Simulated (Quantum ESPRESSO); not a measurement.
**B K ELNES/XANES of YB2 (P6/mmm) from DFT**

What does one-electron theory with a core hole give for the B K edge of YB2 (P6/mmm)?

Main program and level: Quantum ESPRESSO 7.5; X-ray absorption near-edge structure, plane-wave PAW LDA, one-electron final states by a Lanczos continued fraction.

## 1. Set-up

The structure is hexagonal, space group P6/mmm (No. 191). Conventional cell: a = 3.304 Å, b = 3.304 Å, c = 3.846 Å, α = 90.00°, β = 90.00°, γ = 120.00°. Nearest to Y lie 12 B at 2.71 Å. B has 3 B at 1.91 Å and 6 Y at 2.71 Å nearest. Farther neighbours are not listed.

## 2. Ground state of the crystal

A plain self-consistent run shows whether there is a gap, which decides the set-up of the core-hole run.

The PAW data sets are made with ld1.x, with reconstruction data.

scf.in reads:

```
&control
   calculation='scf', prefix='x', pseudo_dir='../pp', outdir='tmp', tprnfor=.true.
/
&system
   ibrav=0, nat=3, ntyp=3, nbnd=13
   ecutwfc=57, ecutrho=350
   occupations='smearing', smearing='mv', degauss=0.015
/
&electrons
   conv_thr=3.0e-08, electron_maxstep=120
   mixing_beta=0.5
/
ATOMIC_SPECIES
Y 1.0 Y.lda-spn-kjpaw.UPF
B3 1.0 B.lda-n-kjpaw.UPF
B 1.0 B.lda-n-kjpaw.UPF
CELL_PARAMETERS angstrom
  3.30420000 0.00000000 0.00000000
  -1.65210000 2.86152114 0.00000000
  0.00000000 0.00000000 3.84650000
ATOMIC_POSITIONS crystal
Y    0.00000000 0.00000000 0.00000000
B3   0.66666667 0.33333333 0.50000000
B    0.33333333 0.66666667 0.50000000
K_POINTS automatic
9 9 7 0 0 0
```

The run is started by

```
$ OMP_NUM_THREADS=1 mpirun --oversubscribe --bind-to none -np 4 pw.x -nk 4 -in scf.in > scf.out
```

What it wrote:

```text
     [... banner and references ...]
using ibrav=0 with symmetry is DISCOURAGED, use correct ibrav instead

     G-vector sticks info
     --------------------

     Using Slab Decomposition

     bravais-lattice index     =            0
     lattice parameter (alat)  =       6.2440  a.u.
     unit-cell volume          =     245.4289 (a.u.)^3
     number of atoms/cell      =            3
     number of atomic types    =            3
     number of electrons       =        17.00
     number of Kohn-Sham states=           13
     kinetic-energy cutoff     =      57.0000  Ry
     charge density cutoff     =     350.0000  Ry
     scf convergence threshold =      3.0E-08
     mixing beta               =       0.5000
     number of iterations used =            8  plain     mixing
     Exchange-correlation= SLA  PZ   NOGX NOGC
                           (   1   1   0   0   0   0   0)

     celldm(1)=   6.244033  celldm(2)=   0.000000  celldm(3)=   0.000000
     celldm(4)=   0.000000  celldm(5)=   0.000000  celldm(6)=   0.000000

     crystal axes: (cart. coord. in units of alat)
               a(1) = (   1.000000   0.000000   0.000000 )
               a(2) = (  -0.500000   0.866025   0.000000 )
               a(3) = (   0.000000   0.000000   1.164124 )

     reciprocal axes: (cart. coord. in units 2 pi/alat)
               b(1) = (  1.000000  0.577350 -0.000000 )
               b(2) = (  0.000000  1.154701  0.000000 )
               b(3) = (  0.000000 -0.000000  0.859015 )

     ../pp/Y.lda-spn-kjpaw.UPF
     Pseudo is Projector augmented-wave + core cor, Zval = 11.0
     Shape of augmentation charge: PSQ
     Using radial grid of 1223 points,  6 beta functions with:
                l(1) =   0
                l(2) =   0
                l(3) =   1
                l(4) =   1
                l(5) =   2
[...]
Q(r) pseudized with 0 coefficients

     ../pp/B.lda-n-kjpaw.UPF
     Pseudo is Projector augmented-wave + core cor, Zval =  3.0
     Shape of augmentation charge: PSQ
     Using radial grid of 1059 points,  4 beta functions with:
[...]
Q(r) pseudized with 0 coefficients

     ../pp/B.lda-n-kjpaw.UPF
     Pseudo is Projector augmented-wave + core cor, Zval =  3.0
     Shape of augmentation charge: PSQ
     Using radial grid of 1059 points,  4 beta functions with:
[...]
l(2) =   0
                l(3) =   1
                l(4) =   1
     Q(r) pseudized with 0 coefficients

     atomic species   valence    mass     pseudopotential
     Y                11.00     1.00000     Y ( 1.00)
     B3                3.00     1.00000     B ( 1.00)
     B                 3.00     1.00000     B ( 1.00)

     12 Sym. Ops. (no inversion) found

   Cartesian axes

     site n.     atom                  positions (alat units)
         1        Y      tau(   1) = (   0.0000000   0.0000000   0.0000000  )
         2        B3     tau(   2) = (   0.5000000   0.2886751   0.5820622  )
         3        B      tau(   3) = (  -0.0000000   0.5773503   0.5820622  )

     number of k points=    48  Marzari-Vanderbilt smearing, width (Ry)=  0.0150
                       cart. coord. in units 2pi/alat
        k(    1) = (   0.0000000   0.0000000   0.0000000), wk =   0.0035273
        k(    2) = (   0.0000000   0.0000000   0.1227164), wk =   0.0070547
        k(    3) = (   0.0000000   0.0000000   0.2454328), wk =   0.0070547
        k(    4) = (   0.0000000   0.0000000   0.3681492), wk =   0.0070547
        k(    5) = (   0.0000000   0.1283001   0.0000000), wk =   0.0211640
[...]
k(   46) = (   0.3333333   0.5773503   0.1227164), wk =   0.0141093
        k(   47) = (   0.3333333   0.5773503   0.2454328), wk =   0.0141093
        k(   48) = (   0.3333333   0.5773503   0.3681492), wk =   0.0141093

     Dense  grid:    27157 G-vectors     FFT dimensions: (  40,  40,  45)

     Smooth grid:    14213 G-vectors     FFT dimensions: (  30,  30,  36)

     Initial potential from superposition of free atoms

     starting charge      16.9961, renormalised to      17.0000
     Starting wfcs are   21 randomized atomic wfcs
     Checking if some PAW data can be deallocated...

     per-process dynamical memory:    32.1 Mb

     Self-consistent Calculation

     iteration #  1     ecut=    57.00 Ry     beta= 0.50
     Davidson diagonalization with overlap
     ethr =  1.00E-02,  avg # of iterations =  2.0

     total energy              =    -296.91775181 Ry
     estimated scf accuracy    <       0.23473701 Ry

     iteration #  2     ecut=    57.00 Ry     beta= 0.50
     Davidson diagonalization with overlap
     ethr =  1.38E-03,  avg # of iterations =  2.2

     total energy              =    -296.97751458 Ry
     estimated scf accuracy    <       0.02595507 Ry

     iteration #  3     ecut=    57.00 Ry     beta= 0.50
     Davidson diagonalization with overlap
     ethr =  1.53E-04,  avg # of iterations =  1.9

     total energy              =    -296.98337983 Ry
     estimated scf accuracy    <       0.00145759 Ry

     iteration #  4     ecut=    57.00 Ry     beta= 0.50
     Davidson diagonalization with overlap
     ethr =  8.57E-06,  avg # of iterations =  4.9

     total energy              =    -296.98350273 Ry
     estimated scf accuracy    <       0.00005645 Ry

     iteration #  5     ecut=    57.00 Ry     beta= 0.50
     Davidson diagonalization with overlap
     ethr =  3.32E-07,  avg # of iterations =  3.6

     total energy              =    -296.98350991 Ry
     estimated scf accuracy    <       0.00000255 Ry

     iteration #  6     ecut=    57.00 Ry     beta= 0.50
     Davidson diagonalization with overlap
     ethr =  1.50E-08,  avg # of iterations =  2.3

     total energy              =    -296.98351028 Ry
     estimated scf accuracy    <       0.00000007 Ry

     iteration #  7     ecut=    57.00 Ry     beta= 0.50
     Davidson diagonalization with overlap
     ethr =  4.07E-10,  avg # of iterations =  3.1

     End of self-consistent calculation

          k = 0.0000 0.0000 0.0000 (  1811 PWs)   bands (ev):

   -29.1243  -9.3126  -8.7853  -8.7853   1.3284  10.6884  11.1398  11.1398
    11.2013  17.1890  17.2053  17.2053  17.5883

          k = 0.0000 0.0000 0.1227 (  1805 PWs)   bands (ev):

   -29.1218  -9.3791  -8.7817  -8.7817   1.5872   9.4464  11.2811  11.2811
    12.4012  16.2121  16.2121  16.7457  16.7457

          k = 0.0000 0.0000 0.2454 (  1782 PWs)   bands (ev):

   -29.1160  -9.5232  -8.7734  -8.7734   2.2471   8.0422  11.6674  11.6674
    13.7681  15.1331  15.1331  15.7535  15.7536

          k = 0.0000 0.0000 0.3681 (  1758 PWs)   bands (ev):

   -29.1114  -9.6340  -8.7668  -8.7668   2.9240   7.0157  12.1099  12.1099
    14.5792  14.5792  14.8352  14.9006  14.9006

          k = 0.0000 0.1283 0.0000 (  1801 PWs)   bands (ev):

   -29.1091  -9.2884  -8.9226  -8.8141   1.5592  10.4051  10.5348  11.0714
    11.4709  16.0961  16.7844  17.4116  17.6760

[...]
k = 0.3333 0.5774 0.1227 (  1767 PWs)   bands (ev):

   -28.9739  -9.5268  -9.5268  -9.1193   5.7065   5.7065   7.3126  11.0473
    11.0473  15.6127  15.6127  17.3373  21.0067

          k = 0.3333 0.5774 0.2454 (  1758 PWs)   bands (ev):

   -28.9689  -9.5055  -9.5055  -9.2190   5.3637   5.3637   7.9523  11.0339
    11.0340  17.0326  17.0326  17.6621  20.2854

          k = 0.3333 0.5774 0.3681 (  1782 PWs)   bands (ev):

   -28.9650  -9.4882  -9.4882  -9.2971   5.1131   5.1131   8.5345  11.0411
    11.0411  17.8050  18.7355  18.7356  19.7901

     the Fermi energy is    11.8115 ev

!    total energy              =    -296.98351031 Ry
     total all-electron energy =     -6861.785361 Ry
     estimated scf accuracy    <       0.00000002 Ry
     smearing contrib. (-TS)   =       0.00002317 Ry
     internal energy E=F+TS    =    -296.98353348 Ry

     The total energy is F=E-TS. E is the sum of the following terms:
     one-electron contribution =      -1.31518644 Ry
     hartree contribution      =      10.37496957 Ry
     xc contribution           =     -23.76865689 Ry
     ewald contribution        =     -79.44946725 Ry
     one-center paw contrib.   =    -202.82519247 Ry

     convergence has been achieved in   7 iterations

     Forces acting on atoms (cartesian axes, Ry/au):

     atom    1 type  1   force =     0.00000000    0.00000000    0.00000000
     atom    2 type  2   force =    -0.00000000   -0.00000000    0.00000000
     atom    3 type  3   force =     0.00000000    0.00000000    0.00000000

     Total force =     0.000000     Total SCF correction =     0.000000

     XML data file, charge density, pseudopotentials, collected wavefunctions

=------------------------------------------------------------------------------=
   JOB DONE.
=------------------------------------------------------------------------------=
```

The job ended after 5 s (4 MPI ranks of Arm Neoverse V1, shared host; peak memory 0.09 GiB).

Absorbing atoms carry a label of their own (element plus a letter or digit), as the spectrum program needs them as separate species.

The mesh shows no gap, so the system is treated as a metal and the core electron is put at the Fermi level (neutral cell).

## 3. Spectrum without a core hole, B atom 2

Without a hole the spectrum is the empty density of states of the right symmetry on the absorber, weighted by matrix elements. It needs only the small cell and serves as the baseline.

The absorber has 3 B at 1.91 Å (trigonal planar, site symmetry -6m2).

xspectra.in reads:

```
&input_xspectra
   calculation='xanes_dipole', edge='K'
   prefix='x', outdir='tmp', xiabs=2, xe0=11.8115
   xonly_plot=.false., x_save_file='xanes.sav'
   xniter=3000, xcheck_conv=20, xerror=0.005
   xcoordcrys=.false., xepsilon(1)=1, xepsilon(2)=0, xepsilon(3)=0
/
&plot
   xnepoint=413, xemin=-10, xemax=45, terminator=.true., cut_occ_states=.true.
   xgamma=0.4
/
&pseudos
   filecore='../B.wfc'
/
&cut_occ
   cut_desmooth=0.1, cut_stepl=0.05, cut_stepu=0.05, cut_ierror=1e-5
/
10 10 8 0 0 0
```

The run is started by

```
$ OMP_NUM_THREADS=1 mpirun --oversubscribe --bind-to none -np 4 xspectra.x -nk 4 -in xspectra.in > xspectra.out
```

What it wrote:

```text
     [... banner and references ...]
Reading input_file

     calculation: xanes_dipole

     xepsilon  [cartesian coordinates]:   1.000000   0.000000   0.000000

     xonly_plot: FALSE
        => complete calculation: Lanczos + spectrum plot

     filecore (core-wavefunction file): ../B.wfc

     main plot parameters:
        cut_occ_states: TRUE
        gamma_mode:  constant
        -> using xgamma [eV]:  0.40
        xemin [eV]: -10.00
        xemax [eV]:  45.00
        xnepoint:  413
        xe0 [eV]:  11.811500 (energy zero read in input file)

[...]
Results of STEP 1 successfully written in x_save_file
     x_save_file name:
     ->  xanes.sav
     x_save_file version:  2

     ... End STEP 1 ...

     ... Begin STEP 2 ...

     The spectrum is calculated using the following parameters:
        xe0 [eV]:   11.8115
        the occupied states are elimintate from the spectrum
        xemin [eV]: -10.00
        xemax [eV]:  45.00
        xnepoint:  413
        constant broadening parameter [eV]:    0.400
        Core level energy [eV]:  -188.0
         (from electron binding energy of neutral atoms in X-ray data booklet)

     Cross-section successfully written in xanes.dat

     ... End STEP 2 ...

                                END JOB XSpectra
```

Wall time 1.8 min (4 MPI ranks); peak memory 0.11 GiB.

The B K spectrum, B atom 2, no core hole (energy from the energy zero of the input (xe0, at the border of filled and empty states); intensity scaled to a mean of 1 over the first 20 eV; the points at xe0, where the cut of filled states can leave a spike, are interpolated; polarised curves are means over the symmetry-equivalent atoms):

```tsv
E (eV)	isotropic	ε ⊥ c	ε ∥ c
-2.0	0.03	0.03	0.04
-1.5	0.04	0.03	0.05
-1.0	0.05	0.04	0.07
-0.5	0.08	0.06	0.12
0.0	0.18	0.12	0.28
0.5	0.25	0.17	0.42
1.0	0.22	0.14	0.39
1.5	0.21	0.14	0.35
2.0	0.28	0.18	0.47
2.5	0.43	0.28	0.73
3.0	0.52	0.37	0.81
3.5	0.53	0.45	0.68
4.0	0.54	0.51	0.59
4.5	0.54	0.55	0.53
5.0	0.62	0.61	0.62
5.5	0.69	0.67	0.74
6.0	0.76	0.73	0.81
6.5	0.86	0.79	1.01
7.0	1.03	0.90	1.28
7.5	1.32	1.03	1.90
8.0	1.35	1.00	2.06
8.5	1.30	0.95	2.00
9.0	1.51	1.10	2.31
9.5	1.34	1.12	1.79
10.0	1.29	1.31	1.25
10.5	1.56	1.72	1.24
11.0	1.78	1.99	1.37
11.5	1.76	1.91	1.47
12.0	1.77	1.94	1.41
12.5	1.97	2.31	1.30
13.0	1.51	1.79	0.95
13.5	1.36	1.63	0.81
14.0	1.52	1.95	0.66
14.5	1.43	1.89	0.52
15.0	1.35	1.78	0.50
15.5	1.55	2.02	0.62
16.0	1.34	1.70	0.63
16.5	1.09	1.32	0.62
17.0	0.93	1.07	0.64
17.5	0.80	0.88	0.63
18.0	0.65	0.68	0.60
18.5	0.59	0.56	0.64
19.0	0.59	0.49	0.79
19.5	0.57	0.48	0.76
20.0	0.54	0.44	0.73
20.5	0.50	0.41	0.67
21.0	0.51	0.42	0.70
21.5	0.58	0.47	0.81
22.0	0.66	0.52	0.94
22.5	0.76	0.68	0.94
23.0	0.94	0.82	1.17
23.5	0.99	0.83	1.29
24.0	0.92	0.77	1.23
24.5	1.07	0.92	1.37
25.0	1.22	1.16	1.35
25.5	1.05	0.97	1.20
26.0	0.90	0.81	1.07
26.5	0.78	0.72	0.90
27.0	0.61	0.59	0.64
27.5	0.55	0.53	0.58
28.0	0.59	0.62	0.54
28.5	0.62	0.67	0.54
29.0	0.76	0.85	0.60
29.5	0.81	0.92	0.60
30.0	0.81	0.91	0.62
30.5	0.69	0.69	0.69
31.0	0.60	0.49	0.83
31.5	0.67	0.48	1.04
32.0	0.65	0.49	0.96
```

Main maxima below 24 eV (height): 0.4 eV (0.25), 7.8 eV (1.38), 9.1 eV (1.52), 11.2 eV (1.82), 12.4 eV (1.99), 14.2 eV (1.56) and 15.5 eV (1.55). A K edge sees empty p states on the absorber.

## 4. Another broadening

The final state's lifetime shortens with energy, so measured features broaden above the edge; the saved Lanczos coefficients are redrawn with a width that grows.

xspectra_plot.in reads:

```
&input_xspectra
   calculation='xanes_dipole', edge='K'
   prefix='x', outdir='tmp', xiabs=2, xe0=11.8115
   xonly_plot=.true., x_save_file='xanes.sav'
   xniter=3000, xcheck_conv=20, xerror=0.005
   xcoordcrys=.false., xepsilon(1)=1, xepsilon(2)=0, xepsilon(3)=0
/
&plot
   xnepoint=413, xemin=-10, xemax=45, terminator=.true., cut_occ_states=.true.
   gamma_mode='variable', gamma_energy(1)=4, gamma_energy(2)=25, gamma_value(1)=0.3, gamma_value(2)=2.5
/
&pseudos
   filecore='../B.wfc'
/
&cut_occ
   cut_desmooth=0.1, cut_stepl=0.05, cut_stepu=0.05, cut_ierror=1e-5
/
10 10 8 0 0 0
```

The run is started by

```
$ OMP_NUM_THREADS=1 xspectra.x -in xspectra_plot.in > xspectra_plot.out
```

What it wrote:

```text
     [... banner and references ...]
Reading input_file
     -------------------------------------------------------------------------

     calculation: xanes_dipole

     xonly_plot: TRUE
        => only the spectrum plot

     main plot parameters:
        cut_occ_states: TRUE
        gamma_mode:  variable
        -> first, constant up to point ( 4.00, 0.30) [eV]
        -> then, linear up to point (25.00, 2.50) [eV]
        -> finally, constant up to xemax
        xemin [eV]: -10.00
        xemax [eV]:  45.00
        xnepoint:  413
[...]
xemin [eV]: -10.00
        xemax [eV]:  45.00
        xnepoint:  413
        energy-dependent broadening parameter:
         -> first, constant up to point ( 4.00, 0.30) [eV]
         -> then, linear up to point (25.00, 2.50) [eV]
         -> finally, constant up to xemax
        Core level energy [eV]:  -188.0
         (from electron binding energy of neutral atoms in X-ray data booklet)

     Cross-section successfully written in xanes.dat

     -------------------------------------------------------------------------
                                END JOB XSpectra
     -------------------------------------------------------------------------
[key lines of the parts left out:]
Fermi level [eV]:  12.1099
```

Elapsed: 15 s, on 1 MPI rank; peak memory 0.09 GiB.

With a Lorentzian half width 0.3 eV up to 4 eV, rising linearly to 2.5 eV at 25 eV, the maxima are 0.4 eV (0.29), 3.2 eV (0.58) and 11.8 eV (1.64).

## 5. Reference energy of the supercell

The photon energy needs a difference of total energies, so the cell and mesh of the coming hole run are first run without a hole.

scf.in reads:

```
&control
   calculation='scf', prefix='x', pseudo_dir='../pp', outdir='tmp', tprnfor=.true.
/
&system
   ibrav=0, nat=18, ntyp=2, nbnd=63
   ecutwfc=57, ecutrho=350
   occupations='smearing', smearing='mv', degauss=0.015
/
&electrons
   conv_thr=1.8e-07, electron_maxstep=120
   mixing_beta=0.5
/
ATOMIC_SPECIES
Y 1.0 Y.lda-spn-kjpaw.UPF
B 1.0 B.lda-n-kjpaw.UPF
CELL_PARAMETERS angstrom
  -4.95630000 2.86152114 0.00000000
  -4.95630000 -2.86152114 0.00000000
  0.00000000 0.00000000 7.69300000
ATOMIC_POSITIONS crystal
Y    0.00000000 0.00000000 0.00000000
Y    0.33333333 0.33333333 0.00000000
Y    0.00000000 0.00000000 0.50000000
Y    0.66666667 0.66666667 0.00000000
Y    0.33333333 0.33333333 0.50000000
Y    0.66666667 0.66666667 0.50000000
B    0.00000000 0.66666667 0.25000000
B    0.33333333 0.00000000 0.25000000
B    0.00000000 0.66666667 0.75000000
B    0.66666667 0.33333333 0.25000000
B    0.33333333 0.00000000 0.75000000
B    0.66666667 0.33333333 0.75000000
B    0.33333333 0.66666667 0.25000000
B    0.66666667 0.00000000 0.25000000
B    0.33333333 0.66666667 0.75000000
B    0.00000000 0.33333333 0.25000000
B    0.66666667 0.00000000 0.75000000
B    0.00000000 0.33333333 0.75000000
K_POINTS automatic
5 5 4 0 0 0
```

The run is started by

```
$ OMP_NUM_THREADS=1 mpirun --oversubscribe --bind-to none -np 4 pw.x -nk 4 -in scf.in > scf.out
```

What it wrote:

```text
     [... banner and references ...]
[banner, memory and clock lines left out]
Found identity + (  0.3333  0.3333  0.0000) symmetry
     This is a supercell, fractional translations are disabled
     using ibrav=0 with symmetry is DISCOURAGED, use correct ibrav instead

     G-vector sticks info

     bravais-lattice index     =            0
     lattice parameter (alat)  =      10.8150  a.u.
     unit-cell volume          =    1472.5731 (a.u.)^3
[...]
atom    3 type  1   force =    -0.00000000    0.00000000   -0.00000000
[...]
atom   17 type  2   force =     0.00000032   -0.00000019    0.00000808
     atom   18 type  2   force =    -0.00000032   -0.00000019    0.00000808

     Total force =     0.000028     Total SCF correction =     0.000331
     SCF correction compared to forces is large: reduce conv_thr to get better values

     XML data file, charge density, pseudopotentials, collected wavefunctions
[key lines of the parts left out:]
!    total energy              =   -1781.90070981 Ry
the Fermi energy is    11.8807 ev
convergence has been achieved in   9 iterations
```

Run time: 82 s. Hardware: 4 MPI ranks; peak memory 0.38 GiB.

Reference energy: -560156.071 eV with the cores included.

(Part 1 of 4 ends here.)

[Banner, clock and machine lines of the logs are left out without a mark of their own.]

[Logs are printed without paths, hosts, clocks, repeated set-up lines and the standing remarks that a program may print on its own settings, such as how far it seeks lower states.]

[Hosts, paths, dates, database ids (printed as entryN), source tags and the programs' standing remarks are cut or masked in the printed files.]

[Lists of maxima count a maximum above −3 eV only where it reaches 4 % of the highest in the window and stands out from its surroundings by 2 % of it (1.5 % where it reaches 55 %); shoulders and weaker maxima are passed over, and of the rest the first, up to two pre-edge ones and the few strongest are named.]
